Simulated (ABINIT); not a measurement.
## SiC (Moissanite 3C): heat capacity C_V against temperature, fitted and tested on a withheld row

System: SiC (Moissanite 3C), 1 Si and 1 C in the cell, space group F-43m. Cell as run: a = 3.059, b = 3.059, c = 3.059 Å, angles 60.0, 60.0, 60.0°, 2 atoms. From the study “SiC (Moissanite 3C): the gap against temperature”.

Method: DFT LDA, scalar-relativistic, plane waves, PseudoDojo norm-conserving pseudopotentials (ABINIT 10.8.3). Settings shared by all rows: cutoff 37 Ha, 12×12×12 k-mesh, nonlocal form spherical harmonics, fixed occupations, 4×4×4 q-mesh, DOS mesh 18×18×18. Electron-phonon coupling alone, on the mass shell and without the expansion of the lattice, changes the 1.31 eV Kohn-Sham gap of SiC (Moissanite 3C) by -149 meV at 0 K and by -174 meV at 300 K, in the last sum; the other sums gave -114, -126 and -140 meV at 0 K, so the value is not converged. The base run prints -0.34 GPa, mostly the error of a finite basis; the relaxation, with a smoothed and higher cutoff, had brought the cell to rest. These are harmonic frequencies at zero temperature: anharmonic shifts and linewidths and thermal expansion are left out.

Harmonic thermodynamic functions per atom, summed over the density of states scaled to three modes an atom; melting is ignored.

Results; the value marked ? is withheld:

| temperature (K) | heat capacity C_V (J/mol-atom/K) |
| --- | --- |
| 0 | 0.00 |
| 50 | 0.24 |
| 100 | 2.18 |
| 200 | 8.17 |
| 300 | 13.40 |
| 400 | 16.98 |
| 500 | 19.26 |
| 600 | 20.74 |
| 700 | 21.73 |
| 800 | ? |
| 900 | 22.91 |
| 1000 | 23.28 |

Choose a law, fit it, and give the withheld heat capacity C_V (temperature = 800 K).

**Law.** At high temperature the harmonic heat capacity approaches 3R as C_V = 3R (1 − Θ²/20T²), a straight line in 1/T², with Θ the second-moment Debye temperature. Only rows above 0.85 × 3R are used. In symbols, C_V = c0 + c1 (10⁴/T²), with heat capacity C_V in J/mol-atom/K.

**Fit.** Least squares on 3 rows: the means are 0.0142513 for 10⁴/T² and 22.64 for the value; the sums about the means are Sxx = 5.9609e-5 and Sxy = -0.00883786. So c1 = Sxy/Sxx = -148.265 and c0 = 22.64 − c1 × 0.0142513 = 24.753.

| temperature (K) | 10⁴/T² | computed | fit | computed − fit |
| --- | --- | --- | --- | --- |
| 700 | 0.020408 | 21.73 | 21.727 | 0.003 |
| 900 | 0.012346 | 22.91 | 22.923 | -0.013 |
| 1000 | 0.01 | 23.28 | 23.270 | 0.010 |

The intercept, 24.75, stands against 3R = 24.94 J/(mol K). From the slope, Θ = √(−20 × 10⁴ c1 / c0) = 1090 K. The 1/T⁴ term that the line leaves out flattens the slope, so this Θ is somewhat low.

**Prediction.** At temperature = 800 K, 10⁴/T² = 0.015625, so the law predicts 22.436 J/mol-atom/K. The computed value is 22.42 J/mol-atom/K, 0.016 below the prediction (0.1 % of it). The row lies between fitted rows, so this is an interpolation.

Measured cost of this study's runs, whether or not they are used above (ABINIT, LDA, SiC, 2 atoms, k-mesh 12×12×12, cutoff 37 Ha), on shared hosts:

| run | q-mesh | hardware | wall time |
| --- | --- | --- | --- |
| single point | – | 8 MPI ranks of Arm Neoverse V2 | 3 s |
| phonons by linear response | 4×4×4 | 8 MPI ranks of Arm Neoverse V2 | 10 min |
| phonon density of states | 4×4×4 | 1 thread of Arm Neoverse V2 | 5.5 s |

Each time is that of one step. Some steps read the files of earlier runs, which need not all be listed here.

[Hosts, paths, dates, database ids (printed as entryN), source tags and the programs' standing remarks are cut or masked in the printed files.]
